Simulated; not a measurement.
# Angle-resolved view of the (100) face of CsCl-type HfOs (slab Hf2Os3), part 3 of 3

Aim: the bands that angle-resolved photoemission would see on the (100) face of CsCl-type HfOs (slab Hf2Os3), and the vacuum level. Spin–orbit coupling is left out of the bands unless a step names it.

DFT, LDA, plane-wave PAW, default files, scalar-relativistic (the session's first sound run).

So far, work function, upper face (eV): step 3 (relaxation) 4.61.

## Step 4: Bands by layer (continued)

Regions along c: top from 12.5 to 18.2 Å, middle from 10.0 to 12.4 Å.

States with weight above 0.08 nearest the zero at M of the zone, within the window kept, -8.0 to 2.7 eV (levels that the program groups as degenerate share a row):

```csv
E (eV),"weight, total","weight, top","weight, middle"
-1.82,2.00,0.91,0.18
-1.69,2.00,0.94,0.13
-0.77,2.00,0.43,1.14
0.61,1.00,0.40,0.20
0.83,1.00,0.49,0.03
0.89,1.00,0.02,0.96
1.18,1.00,0.15,0.70
1.36,1.00,0.50,0.00
1.38,1.00,0.48,0.03
1.73,2.00,0.90,0.20
```

States with weight above 0.08 nearest the zero at Γ of the zone, within the window kept, -8.0 to 2.7 eV (levels that the program groups as degenerate share a row):

| E (eV) | weight, total | weight, top | weight, middle |
| --- | --- | --- | --- |
| -1.50 | 2.00 | 0.21 | 1.58 |
| -1.24 | 1.00 | 0.24 | 0.51 |
| -0.62 | 1.00 | 0.49 | 0.02 |
| -0.46 | 2.00 | 0.97 | 0.05 |
| -0.29 | 2.00 | 0.87 | 0.25 |
| -0.18 | 1.00 | 0.47 | 0.06 |
| -0.15 | 1.00 | 0.48 | 0.04 |
| 0.04 | 1.00 | 0.28 | 0.44 |
| 1.75 | 1.00 | 0.41 | 0.19 |
| 2.56 | 2.00 | 0.52 | 0.96 |

States with weight above 0.08 nearest the zero at X of the zone, within the window kept, -8.0 to 2.7 eV (levels that the program groups as degenerate share a row):

| E (eV) | weight, total | weight, top | weight, middle |
| --- | --- | --- | --- |
| -1.68 | 1.00 | 0.47 | 0.06 |
| -1.55 | 1.00 | 0.48 | 0.05 |
| -1.29 | 1.00 | 0.39 | 0.23 |
| -0.91 | 1.00 | 0.34 | 0.32 |
| 0.28 | 1.00 | 0.29 | 0.42 |
| 0.67 | 1.00 | 0.35 | 0.31 |
| 0.83 | 1.00 | 0.25 | 0.49 |
| 1.09 | 1.00 | 0.34 | 0.31 |
| 1.33 | 1.00 | 0.17 | 0.65 |
| 1.58 | 1.00 | 0.47 | 0.06 |

The largest force component on a free atom is 0.127 eV/Å, so the geometry isn't quite at rest for these settings. The work function differs by 0.06 eV from that of the relaxation's coarser mesh, a measure of the mesh error. At the Fermi level the DOS is 4.55 states/eV a cell, and on the broadened curves Os 5d holds 74 % of the total there.

## Step 5: With PBEsol

This step: DFT, PBEsol, plane-wave PAW, default files, scalar-relativistic.

The run is repeated with PBEsol on the same cell, to see how much the levels hang on the functional.

Input file input.yaml:

```yaml
crystal:
  lattice:
    - [3.239, 0.0, 0.0]
    - [0.0, 3.239, 0.0]
    - [0.0, 0.0, 22.478]
  atoms:
    - { symbol: Os, position: [0.5, 0.5, 0.6295229754] }
    - { symbol: Hf, position: [1.0, 1.0, 0.5719131118] }
    - { symbol: Os, position: [0.5, 0.5, 0.5] }
    - { symbol: Hf, position: [1.0, 1.0, 0.4280868882] }
    - { symbol: Os, position: [0.5, 0.5, 0.3704770246] }
kpoints:
  mp_grid: { grid: [12, 12, 1] }
scf:
  occupations: { method: fermi_dirac, width: 0.05 }
  n_extra_bands: 8
hamiltonian:
  xc: pbesol
  pseudopotentials: { kind: paw }
output:
  forces: true
  write_potential: true
  volumetric_format: []
  eigenstates:
    kpoints:
      - [0.5, 0.5, 0.0]
      - [0.475, 0.475, 0.0]
      - [0.45, 0.45, 0.0]
      - [0.425, 0.425, 0.0]
      - [0.4, 0.4, 0.0]
      - [0.375, 0.375, 0.0]
      # [... 40 more points ...]
      - [0.5, 0.42857143, 0.0]
      - [0.5, 0.46428571, 0.0]
    e_range: [-8.0, 4.0]
    unfold:
      supercell_matrix: [[1, 0, 0], [0, 1, 0], [0, 0, 1]]
      layers:
        axis: 3
        edges: [0.192525, 0.446065, 0.446165, 0.553834, 0.553934, 0.807474]
```

Command:

```
dft run input.yaml --threads 4 --pin off --max-ram 8192MiB --backend cpu --events-out ev --progress --plain --runs-dir out
```

Numbers of over 12 decimals in the logs are rounded to 6 here.

The log of the run:

```text
[...]
Crystal: 5 atoms, lattice volume = 235.819 Å³
Basis set: ecut = 420 eV, 4675 PW (Γ), exchange–correlation on 48×48×320 points (8 copies of the dense FFT grid, shifted against one another)
Bands: 58, of which v1, the nominal top of the filled ones, is band 50 counted from 1 (49 counted from 0)
Symmetry: 16 space group operations
[...]
k-points: 28 of 144
[...]
SCF iter   1: F=—  HF=-64946.208584 eV  |F-HF|=—  |Δ(HF+E_count)|=         —  Δρ=7.48e-3  dr2=1.60e-1  ethr=1.77e-3  ⟨swp⟩=8.1  Hψ=6630  notcnv=0  defer=4
[...]
SCF iter   9: F=-64946.180842 eV  HF=-64946.180842 eV  |F-HF|=4.43e-8  |Δ(HF+E_count)|=   2.59e-7  Δρ=2.18e-6  dr2=1.20e-8  ethr=1.00e-10  ⟨swp⟩=16.9  Hψ=13667  notcnv=0
SCF 1 converged in 9 iterations: F = -64946.180842 eV  dr2 = 1.20e-8
[...]
SCF converged after 9 iterations
Free energy (F): -64946.180842 eV
[...]
Internal energy: -64946.144699 eV  (E = F + TS)
E sigma→0 (E₀):  -64946.162770 eV
Entropy (-TS):   -0.036143 eV (-7.229 meV/atom)
Fermi energy:    5.342762 eV
[...]
--- Forces (eV/Å), atoms counted from 1 ---
  atom   1  Os    -0.00000000     0.00000000     0.56117665
  atom   2  Hf    -0.00000000    -0.00000000    -0.17806486
  atom   3  Os    -0.00000000    -0.00000000     0.00000000
  atom   4  Hf    -0.00000000     0.00000000     0.17806486
  atom   5  Os    -0.00000000     0.00000000    -0.56117665
  max |Σ_I F_I| component: 1.17e-24 eV/Å
--- Band table (eV; the first three rows and the last of 28) ---
  k-point 0: bands = [... 46 lower, 4.8757, 4.8757, 5.0553, 5.0553, 5.2049, 5.2206, 5.3811, 7.1202, ... 4 higher]
  k-point 1: bands = [... 46 lower, 4.8463, 4.8747, 4.8821, 5.0578, 5.0885, 5.4356, 5.6066, 7.2955, ... 4 higher]
  k-point 2: bands = [... 46 lower, 4.3681, 4.7788, 4.8003, 5.0319, 5.1783, 5.7669, 6.1679, 7.6949, ... 4 higher]
  k-point 27: bands = [... 46 lower, 4.5506, 5.9920, 6.2155, 6.2771, 6.5735, 6.7423, 6.7600, 7.0528, ... 4 higher]
```

The job ended after 11 s (4 threads of AMD EPYC 7B13 (Zen 3), shared host; peak memory 0.89 GiB).

Numbers from this step:

```
free energy               : -64946.1808 eV
energy at zero smearing   : -64946.1628 eV
smearing term TS          : 0.03614 eV
Fermi energy              : 5.343 eV
work function, upper face : 4.293 eV
work function, lower face : 4.293 eV
```

A(k,E), total over k along the path and E. Zero: Fermi level.

Ten even steps from '0' (0.0 eV⁻¹) to '9' (9.2 eV⁻¹), each cell a mean:
```
331123322221222333221001211133
322321000012121001323233222323
544211110000000010012333334456
540011111100000111223434456555
243000001230002210014322210032
005200001125663222131122221210
000542234699998543410012212310
331145555431113323222222222123
225521222124542343444422234432
666787323431113356555553234566
233345763200000343211123576532
433433322222222211223445423244
333234543222211000122211232343
001233343332112233333333322100
011111103322322342112222222110
110000010133333211110012211011
111110001000000001223331000111
000001100100000110110000000000
000000000011111000100000000000
000000010000000001000000000000
000000001000000010000000000000
000000000110001100000000000000
```
Columns: k along the path (Å⁻¹) from 0 to 3.31; rows upwards: E (eV) from -7.7 to 2.55.

Peaks of A(k,E) at the labelled points: for each region the eleven nearest the zero at most, each over 6 % of that point's highest, and the highest may be left out; weight and spread sum the levels within three half widths or 0.3 eV, so near peaks share levels. Peaks of the spectral function, the first 40 of 93 rows:

```
point  weight on  E (eV)  A (1/eV)  weight near the peak  rms spread of levels (eV)
    M      total   -2.84      5.43                     3                      0.098
    M      total    -2.2      4.71                     1                          0
    M      total   -1.82     10.56                     4                      0.065
    M      total    -1.7      10.5                     4                      0.065
    M      total    -0.8     8.089                     2                          0
    M      total    0.66     4.994                     3                      0.122
    M      total     0.9     7.846                     3                      0.122
    M      total    1.24     6.196                     3                      0.084
    M      total     1.4     9.325                     3                      0.084
    M      total     1.7     8.712                     3                      0.138
    M      total     2.5     8.028                     2                          0
    M        top   -3.16     2.077                 0.624                      0.059
    M        top   -2.82      2.19                 0.683                      0.094
    M        top    -2.2       1.8                 0.376                          0
    M        top   -1.82     4.807                 1.846                      0.065
    M        top    -1.7     4.832                 1.846                      0.065
    M        top    -0.8     1.746                 0.422                          0
    M        top    0.66      1.92                 0.908                      0.113
    M        top    0.88     2.314                 0.908                      0.113
    M        top     1.4     4.247                  1.13                       0.06
    M        top     1.7     3.903                 1.387                      0.139
    M        top     2.5     3.343                 0.833                          0
    M     middle   -4.52     2.849                 0.706                          0
    M     middle   -3.04     6.583                 1.775                      0.043
    M     middle    -2.2      1.11                 0.248                          0
    M     middle   -1.82     0.947                 0.307                      0.065
    M     middle   -1.72     0.842                 0.307                      0.065
    M     middle    -0.8     4.591                 1.155                          0
    M     middle    0.66     1.153                 1.183                      0.105
    M     middle    0.94     4.153                 1.887                      0.186
    M     middle    1.22     3.105                   1.7                      0.154
    M     middle     1.7     0.903                 0.225                      0.106
    M     middle     2.5      1.34                 0.332                          0
    Γ      total   -3.16     4.321                     1                          0
    Γ      total   -2.82     4.269                     1                          0
    Γ      total    -1.5      8.46                     3                      0.129
    Γ      total   -1.24     4.878                     3                      0.129
    Γ      total   -0.46     10.87                     5                      0.122
    Γ      total   -0.28     11.44                     6                      0.138
    Γ      total   -0.14     10.89                     5                      0.121
```

From the Fermi level. Table of planar mean, electrostatic potential by z:

z (Å), planar mean, electrostatic potential (eV) and a bar from the least value:
```
        0        4.3 ##############################
        1        4.3 ##############################
        2        4.3 ##############################
        3        4.3 ##############################
        4        4.3 ##############################
        5        4.3 ##############################
        6        4.2 ##############################
        7        2.9 ############################
        8       -9.6 ######
        9      -12.2 ##
       10       -9.6 ######
       11      -11.7 ##
       12       -7.7 #########
       13      -11.1 ###
       14      -13.1 
       15       -0.9 #####################
       16        3.9 #############################
       17        4.3 ##############################
       18        4.3 ##############################
       19        4.3 ##############################
       20        4.3 ##############################
       21        4.3 ##############################
       22        4.3 ##############################
```

Side by side:

```
                      quantity  this run  base run  difference
work function, upper face (eV)    4.2929    4.5528      -0.260
work function, lower face (eV)    4.2929    4.5528      -0.260
```

One result that differs is the work function, upper face, 4.29 eV against 4.55 eV.

## Step 6: What came out

- work function: 4.55 eV
- states held at the top: -0.15 eV at Γ (48 % on each face); -0.18 eV at Γ (47 % on each face); -0.46 eV at Γ (49 % on each face); -0.62 eV at Γ (49 % on each face)
- Os 5d centre of the filled part above −10 eV, from the plotted curve, layer 1: -1.88 eV
- Os 5d centre of the filled part above −10 eV, from the plotted curve, layer 3: -2.61 eV

The Fermi level of the (100) face of CsCl-type HfOs (slab Hf2Os3) lies 4.55 eV below the vacuum. 10 levels of weight over 0.3 between −3.0 and 2.7 eV at the labelled points keep to the outer layers (over 36 % in the top region, under 6 % in the middle), as surface states do (in so thin a slab a quantum-well level with a node in the middle can look the same); of these the nearest to the zero is at -0.15 eV (Γ). At 21.2 eV the valence spectrum has its highest listed peaks within 9.35 eV at 0.7 eV (Os 5d), 1.8 eV (Os 5d), 2.3 eV (Os 5d) and 3.8 eV (Os 5d). At 1486.7 eV the valence spectrum has its highest listed peak within 13 eV at 10.8 eV (Hf 4f). The shell named is the one with most of the intensity, cross sections included, not always the one with most states there. With PBEsol, the work function moves from 4.55 to 4.29 eV. Semilocal functionals put filled localised shells such as Hf 4f too near the top of the filled states. Small or evenly spaced maxima in the DOS and spectra can be ripples of the k-mesh or the slab's few quantum-well levels. Spin–orbit coupling is left out, which matters for the heavy atoms here. The slab's own atoms span 5.8 Å, so bulk bands appear as a few quantum-well levels, and states of the two faces can mix.

[Logs are printed without paths, hosts, clocks, repeated set-up lines and the standing remarks that a program may print on its own settings, such as how far it seeks lower states.]

[Hosts, paths, dates, database ids (printed as entryN), source tags and the programs' standing remarks are cut or masked in the printed files.]

[Maps of the electrostatic potential energy from the program leave out the sawtooth potential of an applied field or a dipole correction, so their vacuum need not be flat; work functions include it.]
